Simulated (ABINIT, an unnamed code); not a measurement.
# YOF (P4/nmm): G0W0 on several meshes in ABINIT, part 2 of 2

How does the mesh move the gap of YOF (P4/nmm)?

ABINIT 10.8.3; LDA and many-body steps on it, plane waves. Known limits of the many-body steps: not at the basis limit; no spin-orbit coupling; coarse k mesh.

So far. Step 4 (4×4×2): The gap on the mesh goes from 4.82 eV to 6.64 eV, a correction of +1.82 eV. Step 5 (Empty states on the mesh, 2×2×2 mesh, 133 bands): On this mesh the gap is 4.954 eV.

## 7. 2×2×2

This step: G0W0 on LDA, plane waves, norm-conserving pseudopotentials.

Contents of run.abi:

```
acell 3*1.0 Angstrom
rprim 
  3.832268950000 0.000000000000 0.000000000000
  0.000000000000 3.832268950000 0.000000000000
  0.000000000000 0.000000000000 5.446658780000
ntypat 3
znucl 39 8 9
natom 6
typat 1 1 2 2 3 3
xred 
  0.500000000000 0.000000000000 0.711475520000
  0.000000000000 0.500000000000 0.288524480000
  0.000000000000 0.000000000000 0.500000000000
  0.500000000000 0.500000000000 0.500000000000
  0.500000000000 0.500000000000 0.000000000000
  0.000000000000 0.000000000000 0.000000000000
pp_dirpath "pseudos"
pseudos "Y.upf, O.upf, F.upf"
ecut 36
ngkpt 2 2 2
nshiftk 1
shiftk 0 0 0
kptopt 1
chksymbreak 0
istwfk *1
occopt 1
irdwfk 1
optdriver 4
nband 121
gwcalctyp 0
ecutsigx 36
symsigma 1
nkptgw 2
kptgw 
  0.0000000000 0.0000000000 0.5000000000
  0.0000000000 0.0000000000 0.0000000000
bdgw 
  23 26
  23 26
ecuteps 5.2
irdscr 1
ppmodel 1
indata_prefix "in"
outdata_prefix "out"
tmpdata_prefix "tmp"
```

Launch:

```sh
$ OMP_NUM_THREADS=1 mpirun -n 4 abinit run.abi > log
```

Numbers of over 12 decimals in the logs are rounded to 6 here.

What it wrote:

```text
.Version 10.8.3 of ABINIT. v10.8.2 released Aug 2026.

 Symmetries : space group P4/n m m (#129); Bravais tP (primitive tetrag.)
[... echo of the input left out ...]
== DATASET  1 ==================================================================
-   mpi_nproc: 4, omp_nthreads: 1 (-1 if OMP is not activated)

--- !DatasetInfo
iteration_state: {dtset: 1, }
dimensions: {natom: 6, nkpt: 6, mband: 121, nsppol: 1, nspinor: 1, nspden: 1, mpw: 5612, }
cutoff_energies: {ecut:  36.0, pawecutdg:  -1.0, }
electrons: {nelect:   4.80000000E+01, charge:   0.00000000E+00, occopt:   1.00000000E+00, tsmear:   1.00000000E-02, }

 SIGMA: Calculation of the GW corrections

 Based on a program developped by R.W. Godby, V. Olevano, G. Onida, and L. Reining.
 Incorporated in ABINIT by V. Olevano, G.-M. Rignanese, and M. Torrent.
.Using double precision arithmetic ; gwpc =  8

[... cell and pseudopotentials left out ...]
--------------------------------------------------------------------------------

 ==== K-mesh for the wavefunctions ====
 Number of points in the irreducible wedge :     6
[... list of points left out ...]
 Together with 16 symmetry operations and time-reversal symmetry
 yields     8 points in the full Brillouin Zone.

 ==== Q-mesh for screening function ====
 Number of points in the irreducible wedge :     6
[... list of points left out ...]
 Together with 16 symmetry operations and time-reversal symmetry
 yields     8 points in the full Brillouin Zone.

 vcoul_init : cutoff-mode = AUXILIARY_FUNCTION
 q-points for optical limit:   1
     1)      0.000010    0.000020    0.000030
 setmesh: FFT mesh size selected  =    40x   40x   60
          total number of points  =        96000

 Number of electrons calculated from density =   48.0000; Expected =   48.0000
[...]
number of omega for Sigma on real axis              0
 max omega for Sigma on real axis  [eV]           0.00
 zcut for avoiding poles [eV]                     0.10

 EPSILON^-1 parameters (SCR file):
 dimension of the eps^-1 matrix on file            319
 dimension of the eps^-1 matrix used               319
 number of plane-waves for wavefunctions          5511
 number of bands                                   121
 number of q-points in IBZ                           6
 number of frequencies                               2
 number of real frequencies                          1
 number of imag frequencies                          1

 matrix elements of self-energy operator (all in [eV])

 Perturbative Calculation

--- !SelfEnergy_ee
iteration_state: {dtset: 1, }
kpoint     : [   0.000,    0.000,    0.500, ]
spin       : 1
KS_gap     :    5.672
QP_gap     :    8.076
Delta_QP_KS:    2.404
data: !SigmaeeData |
     Band     E0 <VxcDFT>   SigX SigC(E0)      Z dSigC/dE  Sig(E)    E-E0       E
       23   4.951 -19.647 -24.604   4.430   0.803  -0.245 -20.071  -0.424   4.526
       24   4.951 -19.647 -24.604   4.430   0.803  -0.245 -20.071  -0.424   4.526
       25  10.623 -12.796  -6.898  -3.599   0.861  -0.161 -10.817   1.980  12.603
[...]
--- !SelfEnergy_ee
iteration_state: {dtset: 1, }
kpoint     : [   0.000,    0.000,    0.000, ]
spin       : 1
KS_gap     :    5.073
QP_gap     :    6.930
Delta_QP_KS:    1.857
data: !SigmaeeData |
     Band     E0 <VxcDFT>   SigX SigC(E0)      Z dSigC/dE  Sig(E)    E-E0       E
[...]
25   9.904 -10.701  -5.529  -3.522   0.868  -0.153  -9.269   1.432  11.336
       26  10.613 -13.453  -7.954  -3.237   0.852  -0.174 -11.525   1.928  12.540

== END DATASET(S) ==============================================================
================================================================================

 -outvars: echo values of variables after computation  --------
           etotal      0.0000000000E+00
            nband         121
             nkpt           6
          spgroup         129
 [... the other variables as echoed above ...]

 Calculation completed.
```

Numbers from this step:

- G0W0 gap on the points computed: 6.810 eV
- starting gap on the mesh: 4.954 eV
- k of the valence top: 0, 0, 0.5
- k of the conduction bottom: 0, 0, 0
- Z at the valence top: 0.803
- Z at the conduction bottom: 0.868
- least direct G0W0 gap on the computed points: 6.929 eV

Against G0W0 in ABINIT (4×4×2 mesh, 121 bands, screening to 141.5 eV, Godby-Needs plasmon pole), the gap moves by +0.170 eV.

## 8. Empty states on the mesh, 4×4×4 mesh, 133 bands

This step: DFT, LDA, plane waves, norm-conserving pseudopotentials.

run.abi: that of step 7 with these lines changed.

```diff
@@ -19,3 +19,3 @@
 ecut 36
-ngkpt 2 2 2
+ngkpt 4 4 4
 nshiftk 1
@@ -24,20 +24,10 @@
 chksymbreak 0
+iscf -2
+irdden 1
 istwfk *1
-occopt 1
-irdwfk 1
-optdriver 4
-nband 121
-gwcalctyp 0
-ecutsigx 36
-symsigma 1
-nkptgw 2
-kptgw 
-  0.0000000000 0.0000000000 0.5000000000
-  0.0000000000 0.0000000000 0.0000000000
-bdgw 
-  23 26
-  23 26
-ecuteps 5.2
-irdscr 1
-ppmodel 1
+nband 133
+nbdbuf 12
+tolwfr 1e-09
+nstep 60
+prtvol 0
 indata_prefix "in"
```

What it wrote:

```text
.Version 10.8.3 of ABINIT. v10.8.2 released Aug 2026.

 Symmetries : space group P4/n m m (#129); Bravais tP (primitive tetrag.)
[... echo of the input left out ...]
== DATASET  1 ==================================================================
-   mpi_nproc: 4, omp_nthreads: 1 (-1 if OMP is not activated)

--- !DatasetInfo
iteration_state: {dtset: 1, }
dimensions: {natom: 6, nkpt: 18, mband: 133, nsppol: 1, nspinor: 1, nspden: 1, mpw: 5612, }
cutoff_energies: {ecut:  36.0, pawecutdg:  -1.0, }
[...]
2.06931    2.17760    2.21029    2.33778    2.35057    2.35057    2.35651    2.35651
   2.36842    2.36852    2.36852    2.40648    2.41519    2.41637    2.44243    2.44243
   2.44965    2.47429    2.47709    2.47710    2.47751
 prteigrs : prtvol=0 or 1, do not print more k-points.

== END DATASET(S) ==============================================================
================================================================================

 -outvars: echo values of variables after computation  --------
            nband         133
             nkpt          18
          spgroup         129
 [... the other variables as echoed above ...]

 Calculation completed.
```

This step gave:

* gap: 4.823 eV
* k of the valence top: 0.25, 0.25, 0.5
* k of the conduction bottom: 0, 0, 0
* least direct gap: 5.073 eV
* k points computed: 18
* lowest point of the top converged band, above the valence top: 58.0454 eV

On this mesh the gap is 4.823 eV.

## 9. Screening, 4×4×4 mesh, 121 bands, screening to 141.5 eV

This step: RPA screening on LDA, plane waves, norm-conserving pseudopotentials.

run.abi: that of step 8 with these lines changed.

```diff
@@ -24,10 +24,11 @@
 chksymbreak 0
-iscf -2
-irdden 1
 istwfk *1
-nband 133
-nbdbuf 12
-tolwfr 1e-09
-nstep 60
-prtvol 0
+occopt 1
+irdwfk 1
+optdriver 3
+nband 121
+ecuteps 5.2
+inclvkb 2
+awtr 1
+symchi 1
 indata_prefix "in"
```

What it wrote:

```text
.Version 10.8.3 of ABINIT. v10.8.2 released Aug 2026.

 Symmetries : space group P4/n m m (#129); Bravais tP (primitive tetrag.)
[... echo of the input left out ...]
== DATASET  1 ==================================================================
-   mpi_nproc: 4, omp_nthreads: 1 (-1 if OMP is not activated)

--- !DatasetInfo
iteration_state: {dtset: 1, }
dimensions: {natom: 6, nkpt: 18, mband: 121, nsppol: 1, nspinor: 1, nspden: 1, mpw: 5612, }
cutoff_energies: {ecut:  36.0, pawecutdg:  -1.0, }
[...]
--------------------------------------------------------------------------------
[... chi0 elements left out ...]
 For q-point:  0.000010 0.000020 0.000030
  dielectric constant =   3.2590
  dielectric constant without local fields =   3.6074

  Average fulfillment of the sum rule on Im[epsilon] for q-point    1 :     58.88  [%]
[... wings left out ...]
  q-point number  2        q = ( 0.250000, 0.000000, 0.000000) [r.l.u.]
--------------------------------------------------------------------------------
[... chi0 elements left out ...]
  Average fulfillment of the sum rule on Im[epsilon] for q-point    2 :     69.33  [%]

 [... 16 further q-points ...]
```

This step gave:

```yaml
eps_infinity_with_local_fields_on_this_mesh_along_the_program_s_q_direction: 3.259
the_same_without_local_fields: 3.607
plasma_frequency: 28.76 eV
plane_waves_in_the_screening_matrix: 319
```

## 10. 4×4×4

This step: G0W0 on LDA, plane waves, norm-conserving pseudopotentials.

run.abi: that of step 9 with these lines changed.

```diff
@@ -27,8 +27,17 @@
 irdwfk 1
-optdriver 3
+optdriver 4
 nband 121
+gwcalctyp 0
+ecutsigx 36
+symsigma 1
+nkptgw 2
+kptgw 
+  0.2500000000 0.2500000000 0.5000000000
+  0.0000000000 0.0000000000 0.0000000000
+bdgw 
+  23 26
+  23 26
 ecuteps 5.2
-inclvkb 2
-awtr 1
-symchi 1
+irdscr 1
+ppmodel 1
 indata_prefix "in"
```

What it wrote:

```text
.Version 10.8.3 of ABINIT. v10.8.2 released Aug 2026.

 Symmetries : space group P4/n m m (#129); Bravais tP (primitive tetrag.)
[... echo of the input left out ...]
== DATASET  1 ==================================================================
-   mpi_nproc: 4, omp_nthreads: 1 (-1 if OMP is not activated)

--- !DatasetInfo
iteration_state: {dtset: 1, }
dimensions: {natom: 6, nkpt: 18, mband: 121, nsppol: 1, nspinor: 1, nspden: 1, mpw: 5612, }
cutoff_energies: {ecut:  36.0, pawecutdg:  -1.0, }
[...]
Band     E0 <VxcDFT>   SigX SigC(E0)      Z dSigC/dE  Sig(E)    E-E0       E
[...]
25   9.904 -10.717  -5.719  -3.531   0.866  -0.155  -9.447   1.270  11.175
       26  10.613 -13.462  -7.980  -3.393   0.847  -0.180 -11.691   1.771  12.384

== END DATASET(S) ==============================================================
================================================================================

 -outvars: echo values of variables after computation  --------
           etotal      0.0000000000E+00
            nband         121
             nkpt          18
          spgroup         129
 [... the other variables as echoed above ...]

 Calculation completed.
```

Numbers from this step:

```yaml
g0w0_gap_on_the_points_computed: 6.678 eV
starting_gap_on_the_mesh: 4.823 eV
k_of_the_valence_top: 0.25, 0.25, 0.5
k_of_the_conduction_bottom: 0, 0, 0
least_direct_g0w0_gap_on_the_computed_points: 6.949 eV
```

Against G0W0 in ABINIT (4×4×2 mesh, 121 bands, screening to 141.5 eV, Godby-Needs plasmon pole), the gap moves by +0.038 eV.

## 11. The runs together

```tsv
run	mesh	bands	screening cutoff (eV)	DFT gap (eV)	gap on the mesh (eV)	direct (eV)	ε∞ used
4×4×2	4×4×2	121	141.5	4.823	6.640	6.910	3.28
2×2×2	2×2×2	121	141.5	4.954	6.810	6.929	3.46
4×4×4	4×4×4	121	141.5	4.823	6.678	6.949	3.26
```

## 12. What came out

| Property | Result |
| --- | --- |
| 4×4×2 | 6.640 eV |
| 2×2×2 | 6.810 eV |
| 4×4×4 | 6.678 eV |
| known limits | not at the basis limit; no spin-orbit coupling; coarse k mesh |

**Reading.** 2×2×2: +0.170 eV against 4×4×2, +0.131 eV of it in the start. 4×4×4: +0.038 eV against 4×4×2. Bands and cutoff are finite, so the gap is not at the basis limit. The miss can reach some tenths of an eV and take either sign; the mesh is an error of its own. In the G0W0 runs levels were corrected at 2 k points alone, so a gap called «on the mesh» is the least over those, and an edge elsewhere would be missed. The 4×4×2 mesh is coarse for this cell, which bears on the long-range parts of exchange and screening. The many-body steps are scalar-relativistic: spin-orbit coupling is not in them.

[Paths, hosts, dates, memory and timing lines, banners, echoed tables and standing remarks are left out of the program output.]

[Logs are printed without paths, hosts, clocks, repeated set-up lines and the standing remarks that a program may print on its own settings, such as how far it seeks lower states.]

[Runs of the session that timed out or met a known fault of the program may be left out.]

[Hosts, paths, dates, database ids (printed as entryN), source tags and the programs' standing remarks are cut or masked in the printed files.]

[G0W0 gaps are taken among the corrected bands and points alone; a level outside them can change the order at an edge.]

[Where the unnamed code stands beside ABINIT at settings called matched, ABINIT's density can come from a denser mesh and the files from another edition; pairs whose starting gaps differed by over 0.03 eV were left out, so agreement reads better than it is.]
